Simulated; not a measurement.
# Ga_Al in AlN (F-43m): charge-transition levels and formation energies

Aim: at which Fermi levels does Ga_Al in AlN (F-43m) change its charge? The model is a cell of 54 host atoms with 1 Al taken out and 1 Ga put in.

Method: place-levels on r2SCAN runs: charge-transition levels and formation energies with image-charge correction and potential alignment at the atomic sites; PAW set soft_1.

## 1. The structure

The cell holds 54 atoms: 26 Al, 27 N and 1 Ga. Cell: a = 9.269 Å, b = 9.269 Å, c = 9.269 Å, α = 60.0°, β = 60.0°, γ = 60.0°. It derives from AlN (space group F-43m). Nearest the centre at fractional (0.333, 0.667, 0.667): Ga35 at 0.00 Å, N34 at 1.89 Å, N30 at 1.89 Å, N18 at 1.89 Å, N36 at 1.89 Å, Al23 at 3.09 Å, Al31 at 3.09 Å, Al5 at 3.09 Å.

Structure file:

```xyz
54
Lattice="0.0000 6.5542 6.5542 6.5542 0.0000 6.5542 6.5542 6.5542 0.0000" Properties=species:S:1:pos:R:3 pbc="T T T"
Al    0.0000    0.0000    0.0000
N     1.0924    1.0924    1.0924
Al    2.1847    2.1847    0.0000
N     3.2771    3.2771    1.0924
Al    4.3695    4.3695    0.0000
N     5.4618    5.4618    1.0924
Al    2.1847    0.0000    2.1847
N     3.2771    1.0924    3.2771
Al    4.3695    2.1847    2.1847
N     5.4618    3.2771    3.2771
Al    6.5542    4.3695    2.1847
N     7.6466    5.4618    3.2771
Al    4.3695    0.0000    4.3695
N     5.4618    1.0924    5.4618
Al    6.5542    2.1847    4.3695
N     7.6466    3.2771    5.4618
Al    8.7389    4.3695    4.3695
N     9.8313    5.4618    5.4618
Al    0.0000    2.1847    2.1847
N     1.0924    3.2771    3.2771
Al    2.1847    4.3695    2.1847
N     3.2771    5.4618    3.2771
Al    4.3695    6.5542    2.1847
N     5.4618    7.6466    3.2771
Al    2.1847    2.1847    4.3695
N     3.2771    3.2771    5.4618
Al    4.3695    4.3695    4.3695
N     5.4618    5.4618    5.4618
Al    6.5542    6.5542    4.3695
N     7.6466    7.6466    5.4618
Al    4.3695    2.1847    6.5542
N     5.4618    3.2771    7.6466
Al    6.5542    4.3695    6.5542
N     7.6466    5.4618    7.6466
Ga    8.7389    6.5542    6.5542
N     9.8313    7.6466    7.6466
Al    0.0000    4.3695    4.3695
N     1.0924    5.4618    5.4618
Al    2.1847    6.5542    4.3695
N     3.2771    7.6466    5.4618
Al    4.3695    8.7389    4.3695
N     5.4618    9.8313    5.4618
Al    2.1847    4.3695    6.5542
N     3.2771    5.4618    7.6466
Al    4.3695    6.5542    6.5542
N     5.4618    7.6466    7.6466
Al    6.5542    8.7389    6.5542
N     7.6466    9.8313    7.6466
Al    4.3695    4.3695    8.7389
N     5.4618    5.4618    9.8313
Al    6.5542    6.5542    8.7389
N     7.6466    7.6466    9.8313
Al    8.7389    8.7389    8.7389
N     9.8313    9.8313    9.8313
```

The host's dielectric constants go in as inputs: 4.64 for the electrons alone, 8.51 with the ions, computed on the host (DFPT, PBEsol, on the r2SCAN cell), and a cell off the functional's own equilibrium shifts the ionic part.

The cell's shortest repeat is 9.3 Å.

## 2. The runs of each charge state

A transition level is the Fermi level at which two charge states cost the same, so each charge needs its own total energy, at its own relaxed structure.

Each atom starts 0.05 Å or so off its site in a random direction: a symmetric start keeps its symmetry, and would miss off-centre moves and Jahn–Teller distortions. Forces are taken at one point at (¼, ¼, ¼). The cell holds 1 electron more than the neutral one, with a uniform background that keeps it neutral on the whole. The electron count is odd, so at least one spin is unpaired; this run locks the moment at 1 μB.

The sampling was tested on the host first: at the k-points planned (1x1x1 shifted 0.25 0.25 0.25) its energy lies 0.045 eV an atom from the dense-mesh value, so the final energies take a denser sampling.

One of the inputs; charge, spin and start change from state to state.

qm1_M1.relax/input.yaml reads:

```yaml
crystal:
  lattice:
    - [0.0, 6.55418986, 6.55418986]
    - [6.55418986, 0.0, 6.55418986]
    - [6.55418986, 6.55418986, 0.0]
  atoms:
    - { symbol: Al, position: [0.0, 0.0, 0.0] }
    - { symbol: "N", position: [0.08333333, 0.08333333, 0.08333333] }
    - { symbol: Al, position: [0.0, 0.0, 0.33333333] }
    - { symbol: "N", position: [0.08333333, 0.08333333, 0.41666667] }
    - { symbol: Al, position: [0.0, 0.0, 0.66666667] }
    - { symbol: "N", position: [0.08333333, 0.08333333, 0.75] }
    - { symbol: Al, position: [0.0, 0.33333333, 0.0] }
    - { symbol: "N", position: [0.08333333, 0.41666667, 0.08333333] }
    - { symbol: Al, position: [0.0, 0.33333333, 0.33333333] }
    - { symbol: "N", position: [0.08333333, 0.41666667, 0.41666667] }
    - { symbol: Al, position: [0.0, 0.33333333, 0.66666667] }
    - { symbol: "N", position: [0.08333333, 0.41666667, 0.75] }
    - { symbol: Al, position: [0.0, 0.66666667, 0.0] }
    - { symbol: "N", position: [0.08333333, 0.75, 0.08333333] }
    - { symbol: Al, position: [0.0, 0.66666667, 0.33333333] }
    - { symbol: "N", position: [0.08333333, 0.75, 0.41666667] }
    - { symbol: Al, position: [0.0, 0.66666667, 0.66666667] }
    - { symbol: "N", position: [0.08333333, 0.75, 0.75] }
    - { symbol: Al, position: [0.33333333, 0.0, 0.0] }
    - { symbol: "N", position: [0.41666667, 0.08333333, 0.08333333] }
    - { symbol: Al, position: [0.33333333, 0.0, 0.33333333] }
    - { symbol: "N", position: [0.41666667, 0.08333333, 0.41666667] }
    - { symbol: Al, position: [0.33333333, 0.0, 0.66666667] }
    - { symbol: "N", position: [0.41666667, 0.08333333, 0.75] }
    - { symbol: Al, position: [0.33333333, 0.33333333, 0.0] }
    - { symbol: "N", position: [0.41666667, 0.41666667, 0.08333333] }
    - { symbol: Al, position: [0.33333333, 0.33333333, 0.33333333] }
    - { symbol: "N", position: [0.41666667, 0.41666667, 0.41666667] }
    - { symbol: Al, position: [0.33333333, 0.33333333, 0.66666667] }
    - { symbol: "N", position: [0.41666667, 0.41666667, 0.75] }
    - { symbol: Al, position: [0.33333333, 0.66666667, 0.0] }
    - { symbol: "N", position: [0.41666667, 0.75, 0.08333333] }
    - { symbol: Al, position: [0.33333333, 0.66666667, 0.33333333] }
    - { symbol: "N", position: [0.41666667, 0.75, 0.41666667] }
    - { symbol: Ga, position: [0.33333333, 0.66666667, 0.66666667] }
    - { symbol: "N", position: [0.41666667, 0.75, 0.75] }
    - { symbol: Al, position: [0.66666667, 0.0, 0.0] }
    - { symbol: "N", position: [0.75, 0.08333333, 0.08333333] }
    - { symbol: Al, position: [0.66666667, 0.0, 0.33333333] }
    - { symbol: "N", position: [0.75, 0.08333333, 0.41666667] }
    - { symbol: Al, position: [0.66666667, 0.0, 0.66666667] }
    - { symbol: "N", position: [0.75, 0.08333333, 0.75] }
    - { symbol: Al, position: [0.66666667, 0.33333333, 0.0] }
    - { symbol: "N", position: [0.75, 0.41666667, 0.08333333] }
    - { symbol: Al, position: [0.66666667, 0.33333333, 0.33333333] }
    - { symbol: "N", position: [0.75, 0.41666667, 0.41666667] }
    - { symbol: Al, position: [0.66666667, 0.33333333, 0.66666667] }
    - { symbol: "N", position: [0.75, 0.41666667, 0.75] }
    - { symbol: Al, position: [0.66666667, 0.66666667, 0.0] }
    - { symbol: "N", position: [0.75, 0.75, 0.08333333] }
    - { symbol: Al, position: [0.66666667, 0.66666667, 0.33333333] }
    - { symbol: "N", position: [0.75, 0.75, 0.41666667] }
    - { symbol: Al, position: [0.66666667, 0.66666667, 0.66666667] }
    - { symbol: "N", position: [0.75, 0.75, 0.75] }
  host:
    repeats: [3, 3, 3]
    atoms:
      - { symbol: Al, position: [0.0, 0.0, 0.0] }
      - { symbol: "N", position: [0.25, 0.25, 0.25] }
total_charge: -1
basis:
  ecutwfc: 500
  xc_grid: 2
hamiltonian:
  xc: r2scan
  pseudopotentials: { kind: paw, paw: { folder: soft_1 } }
kpoints:
  mp_grid: { grid: [1, 1, 1], shift: [0.25, 0.25, 0.25] }
magnetization:
  spin_polarized: true
  initial_magnetization: 1
  spin_locking: { lock_magnetization: hard }
scf:
  occupations: { method: fixed }
  max_iter: 60
output:
  forces: true
  charged_corrections:
    epsilon: 4.64
    static_epsilon: 8.51
    defect_position: [0.333333, 0.666667, 0.666667]
relax:
  f_tol: 0.02
  max_steps: 80
  random_displacement: { amplitude: 0.05, seed: 1939 }
checkpoint:
  write: "../qm1_M1.relax.run"
  compress: false
  write_wavefunctions: true
  write_every: 100000
```

Started as:

```
dft run input.yaml --threads 4 --pin off --max-ram 7536MiB --backend cpu --events-out ev --progress --plain --runs-dir out
```

The relaxed structure is kept and the sampling changed to a 2×2×2 shifted mesh.

The run of this state that the levels use, under r2SCAN:

qm1_M1.point/input.yaml reads:

```yaml
crystal:
  checkpoint: "../qm1_M1.relax.run"
  host: checkpoint
total_charge: -1
basis:
  ecutwfc: 500
  xc_grid: 2
hamiltonian:
  xc: r2scan
  pseudopotentials: { kind: paw, paw: { folder: soft_1 } }
kpoints:
  mp_grid: { grid: [2, 2, 2], shift: [0.5, 0.5, 0.5] }
magnetization:
  spin_polarized: true
  initial_magnetization: 1
  spin_locking: { lock_magnetization: hard }
scf:
  occupations: { method: fermi_dirac, width: 0.01 }
  max_iter: 60
output:
  forces: true
  eigenvalues: true
  charged_corrections:
    epsilon: 4.64
    static_epsilon: 8.51
    defect_position: [0.333333, 0.666667, 0.666667]
  eigenstates: { localisation: true }
  populations: true
  efg: {}
  band_densities: [{ bands: [v1, v1] }, { bands: [c1, c1] }]
  write_density: true
  write_potential: true
  volumetric_format: npy
  elf: true
checkpoint:
  read: "../qm1_M1.relax.run"
  write: "../qm1_M1.point.run"
  compress: false
  write_wavefunctions: false
  write_every: 100000
```

Relaxations under r2SCAN at one point at (¼, ¼, ¼); times on 4 threads of Arm Neoverse V2, shared host:

| charge | moment (μB) | occupations | outcome | steps | largest displacement against the far atoms (Å) | time |
| --- | --- | --- | --- | --- | --- | --- |
| −1 | 1 | fixed | converged | 7 | 0.10 | 1.9 min |
| 0 | 0 | fixed | converged | 5 | 0.06 | 37 s |
| +1 | 1 | fixed | converged | 14 | 0.06 | 4.3 min |

Single points under r2SCAN at a 2×2×2 shifted mesh; times on 4 threads of Arm Neoverse V2, shared host:

| charge | moment (μB) | occupations | outcome | time |
| --- | --- | --- | --- | --- |
| −1 | 1 | fermi-dirac | converged | 1.7 min |
| 0 | 0 | fermi-dirac | converged | 37 s |
| +1 | 1 | fermi-dirac | converged | 1.8 min |

Distances (Å) from Ga35 to the nearest atoms after relaxation with r2SCAN:

| charge | moment (μB) | 1. | 2. | 3. | 4. | 5. | 6. |
| --- | --- | --- | --- | --- | --- | --- | --- |
| −1 | 1 | N 1.94 | N 1.94 | N 1.95 | N 1.95 | Al 3.09 | Al 3.09 |
| 0 | 0 | N 1.94 | N 1.94 | N 1.94 | N 1.94 | Al 3.09 | Al 3.09 |
| +1 | 1 | N 1.93 | N 1.93 | N 1.94 | N 1.96 | Al 3.09 | Al 3.09 |

## 3. Placing the levels, r2SCAN

A charged cell interacts with its images and the background, and its potential has another zero than the host's. place-levels removes the first by a point-charge model, screened by the static dielectric constant since the ions have relaxed around the charge, and the second by comparing potentials at atoms far from the defect.

The host is a run of the defect-free crystal in the same cutoffs, grids and k-points, so that basis and sampling errors cancel in part in the differences. The host is run in a cell of 2 atoms on a matching mesh. Its band edges are searched through the zone by a band path, so the gap is smaller than, or equal to, that on the mesh. Chemical potentials are energies per atom of Al (fcc) and Ga (alpha-Ga (Cmce)), run with the same functional and cutoff.

levels.point.yaml reads:

```yaml
host:
  run: host.point.run
states: [qm1_M1.point.run, q0.point.run, qp1_M1.point.run]
geometry_from:
  qm1_M1.point.run: qm1_M1.relax.run
  q0.point.run: q0.relax.run
  qp1_M1.point.run: qp1_M1.relax.run
  host.point.run: host.relax.run
chemical_potentials:
  Al:
    energy: -540.418346
    dataset: <sha256 of the dataset>
  Ga:
    energy: -3790.270342
    dataset: <sha256 of the dataset>
epsilon: 4.64
static_epsilon: 8.51
vertical:
  - { from: qm1_M1.point.run, to: qm1_M1.point_neutral.run }
  - { from: qp1_M1.point.run, to: qp1_M1.point_neutral.run }
```

Started as:

```
dft place-levels levels.point.yaml -- --threads 4 --pin off --max-ram 7536MiB
```

Numbers of over 12 decimals in the logs are rounded to 6 here.

The log of the run:

```text
[... repeated set-up lines and file paths are left out, and long positions are rounded to six places ...]
(+1/0) 0.002 eV beneath the valence edge (-0.200 eV without the band-filling correction), in the valence band
(0/-1) 4.635 eV above the valence edge (+4.913 eV without the band-filling correction), in the conduction band
formation energy of charge +1: +1.931 eV with the Fermi level at the valence edge
formation energy of charge 0: +1.929 eV with the Fermi level at the valence edge
formation energy of charge -1: +6.564 eV with the Fermi level at the valence edge
vertical -1 to 0: no energy, since no alignment is typed
  the change from vertical[0].from (qm1_M1.point.run) to vertical[0].to (qm1_M1.point_neutral.run): by its potential at epsilon 4.64 it stands at 0.586 0.250 0.251, with an rms radius of about 2.8 Å (1.6 1.6 1.6 Å across the planes of the cell's vectors); [...]
vertical +1 to 0: no energy, since no alignment is typed
  the change from vertical[1].from (qp1_M1.point.run) to vertical[1].to (qp1_M1.point_neutral.run): by its potential at epsilon 4.64 it stands at 0.406 0.739 0.737, with an rms radius of about 4.2 Å (2.3 2.3 2.7 Å across the planes of the cell's vectors); [...]
  edges by r2scan, gap 3.918 eV; the host is sampled to repeats of 18.54 Å
  the defect's cells are sampled to repeats of 18.54 Å, like sampling
  charge +1: -28322.2582 eV with its correction of +0.291 eV, at epsilon 8.51, aligned at sites: -0.0052 eV, mean over 19 atomic sites at or beyond 4.63 Å from the host's site at [0.3332, 0.6666, 0.6666] by the defect at [0.3333, 0.6667, 0.6667], with [...]
  states[2] (qp1_M1.point.run): levels filled in part (TS 0.003 eV): its energy is of no whole electron's
  charge 0: +0.000 eV for its dipole among its images, +0.000 omitted
  charge -1: -28304.1430 eV with its correction of +0.102 eV, at epsilon 8.51, aligned at sites: +0.1940 eV, mean over 19 atomic sites at or beyond 4.63 Å from the host's site at [0.3332, 0.6666, 0.6666] by the defect at [0.3333, 0.6667, 0.6667], with [...]
  of states[2] (qp1_M1.point.run): it parts from the run at its places by a charge that spreads by about 2.7 Å along one vector (1.3 Å or more is wide), by its potential at epsilon 4.64, taken for that of held ions (one typed too small widens it), where the [...]
  of states[0] (qm1_M1.point.run): it parts from the run at its places by a charge that spreads by about 1.6 Å along one vector (1.3 Å or more is wide), by its potential at epsilon 4.64, taken for that of held ions (one typed too small widens it), where the [...]
  of vertical[0].from (qm1_M1.point.run): its displacements don't fall off away from the defect: farther atoms stand 0.033 Å off the host's places. [...]
  of vertical[0].to (qm1_M1.point_neutral.run): its displacements don't fall off away from the defect: farther atoms stand 0.033 Å off the host's places. [...]
  vertical[1].from (qp1_M1.point.run): levels filled in part (TS 0.003 eV): its energy is of no whole electron's
  of vertical[1].from (qp1_M1.point.run): stability_check_not_made; [...]
```

The job ended after 0.27 s (4 threads of Arm Neoverse V2, shared host).

Levels between the charges placed, in eV above the valence top:

|  | gap (eV) | (+1/0) | (0/−1) |
| --- | --- | --- | --- |
| r2SCAN | 3.92 | 0.00 | 4.63 |

Corrections by state:

| charge | moment (μB) | image terms and alignment (eV) | band filling (eV) | ε used | over the lowest of its charge, as the program ranks them, band filling apart (eV) |
| --- | --- | --- | --- | --- | --- |
| +1 | 1.0 | 0.291 | -0.198 | 8.51 | 0.000 |
| 0 | 0.0 | 0.000 | - | - | 0.000 |
| −1 | 1.0 | 0.102 | -0.279 | 8.51 | 0.000 |

The charged structures listed were also run neutral, and place-levels reads from each pair, by the potential or the spins, how wide the charge is by which they differ; that can be the carrier of either run.

| charge | rms radius (Å) | spread where it is widest against the cell (Å) | wide from (Å) | reading |
| --- | --- | --- | --- | --- |
| +1 | 4.2 | 2.69 | 1.31 | wide |
| −1 | 2.8 | 1.62 | 1.31 | wide |

The neutral runs of these pairs need not share the spin of the lowest neutral state, and very wide values only mean spread over the cell.

From the program's caveats on the states, each cut to its opening words:

- charge +1 (1 μB): it parts from the run at its places by a charge that spreads by about 2.7 Å along one vector (1.3 Å or more is wide), by its potential at epsilon 4.64, taken [...]
- charge +1 (1 μB): a band-filling correction moves a carrier to the host's band edge, which changes its energy by -0.198 eV
- charge +1 (1 μB), −1 (1 μB): flagged: stability check not made
- charge −1 (1 μB): it parts from the run at its places by a charge that spreads by about 1.6 Å along one vector (1.3 Å or more is wide), by its potential at epsilon 4.64, taken [...]
- charge −1 (1 μB): a band-filling correction moves a carrier to the host's band edge, which changes its energy by -0.279 eV
- charge −1 (1 μB): the host's ions (past the first shell or, of a walk that freed a part, those that it held) aren't shown at rest: they stand up to 0.101 Å off their sites, 0.55 [...]
- charge −1 (1 μB): its displacements don't fall off away from the defect: farther atoms stand 0.033 Å off the host's places

The host's formation energy from the elements is -1.603 eV per atom; it sets how far the chemical potentials can move.

Formation energies (eV), Al-rich (Δμ(Al) = 0.00 eV, Δμ(N) = -3.21 eV, Δμ(Ga) = 0.00 eV):

| charge | Fermi level at the valence top | at the conduction bottom |
| --- | --- | --- |
| +1 | 1.93 | 5.85 |
| 0 | 1.93 | 1.93 |
| −1 | 6.56 | 2.65 |

Formation energies (eV), N-rich (Δμ(N) = 0.00 eV, Δμ(Al) = -3.21 eV, Δμ(Ga) = 0.00 eV):

| charge | Fermi level at the valence top | at the conduction bottom |
| --- | --- | --- |
| +1 | -1.27 | 2.64 |
| 0 | -1.28 | -1.28 |
| −1 | 3.36 | -0.56 |

## 4. Effect of the sampling

The relaxations' own energies give the levels at their sampling, for comparison.

levels.relax_mesh.yaml reads:

```yaml
host:
  run: host.relax.run
states: [qm1_M1.relax.run, q0.relax.run, qp1_M1.relax.run]
chemical_potentials:
  Al:
    energy: -540.418346
    dataset: <sha256 of the dataset>
  Ga:
    energy: -3790.270342
    dataset: <sha256 of the dataset>
```

Started as:

```
dft place-levels levels.relax_mesh.yaml -- --threads 4 --pin off --max-ram 7536MiB
```

The log of the run:

```text
[...]
formation energy of charge +1: +1.999 eV with the Fermi level at the valence edge
formation energy of charge 0: +1.972 eV with the Fermi level at the valence edge
formation energy of charge -1: +6.479 eV with the Fermi level at the valence edge
  edges by r2scan, gap 3.870 eV; the host is sampled to repeats of 9.27 Å
[... the lines on each state left out ...]
```

Wall time 0.09 s (4 threads).

Levels between neighbouring charges, in eV above the valence top:

|  | gap (eV) | (+1/0) | (0/−1) |
| --- | --- | --- | --- |
| one point at (¼, ¼, ¼) | 3.87 | -0.03 | 4.51 |
| a 2×2×2 shifted mesh | 3.92 | 0.00 | 4.63 |

Going from one point at (¼, ¼, ¼) to a 2×2×2 shifted mesh moves formation energies against the elements by up to 0.09 eV; band-filling terms, which differ between samplings, are in these energies.

## 5. What came out

* gap of the host: 3.92 eV (r2SCAN)
* level (plus 1/0): 0.00 eV below the valence top (-0.20 eV above the valence top without the band-filling term)
* level (0/minus 1): 4.63 eV above the valence top, past the conduction bottom (4.91 eV above the valence top without the band-filling term)
* lowest of the charges placed, just above the valence top (0.02 eV): 0
* lowest of the charges placed, just below the conduction bottom (0.02 eV): 0
* lowest formation energy at mid-gap of the charges run, Al-rich: 1.93 eV
* lowest formation energy at mid-gap of the charges run, N-rich: -1.28 eV

**Reading.** Of the charges placed (−1, 0 and +1), 0 is the lowest from 0.02 eV above the valence top to 0.02 eV below the conduction bottom, a gap of 3.92 eV. States placed: +1 at 1 μB; 0 at 0 μB; −1 at 1 μB. Other spin states or structures, where not listed, weren't placed. The program finds carriers beyond a band edge of the host and adds a band-filling term at charge −1 (-0.28 eV) and +1 (-0.20 eV); steps to such a charge show no bound level, and a defect level inside a band would be read the same way. Ga is taken at its element; compounds, which aren't counted here, bound the chemical potentials and would shift these formation energies. The lowest formation energy (N-rich) is negative across the gap, so the defect would form by itself: these chemical potentials lie beyond what competing compounds allow, or the host is unstable against it. Going from one point at (¼, ¼, ¼) to a 2×2×2 shifted mesh moves formation energies against the elements by up to 0.09 eV; band-filling terms, which differ between samplings, are in these energies. What this leaves open: r2SCAN makes the gap too small and tends to spread out bound carriers; where a gas molecule sets a chemical potential or the host's formation energy, its binding is uncorrected; force components of up to 0.40 eV/Å remain in a run at the final settings.

[Logs are printed without paths, hosts, clocks, repeated set-up lines and the standing remarks that a program may print on its own settings, such as how far it seeks lower states.]

[Hosts, paths, dates, database ids (printed as entryN), source tags and the programs' standing remarks are cut or masked in the printed files.]

[Where a table of states has a column of steps, it counts the stored structures, which are thinned; the runs took as many ionic steps or more.]

[A defect's name tells the site on which it was built; relaxed atoms can leave that site.]

[For some hosts the program warned that the k-mesh of the response run may be too coarse for force constants and the static dielectric constant; such warnings are not shown here.]
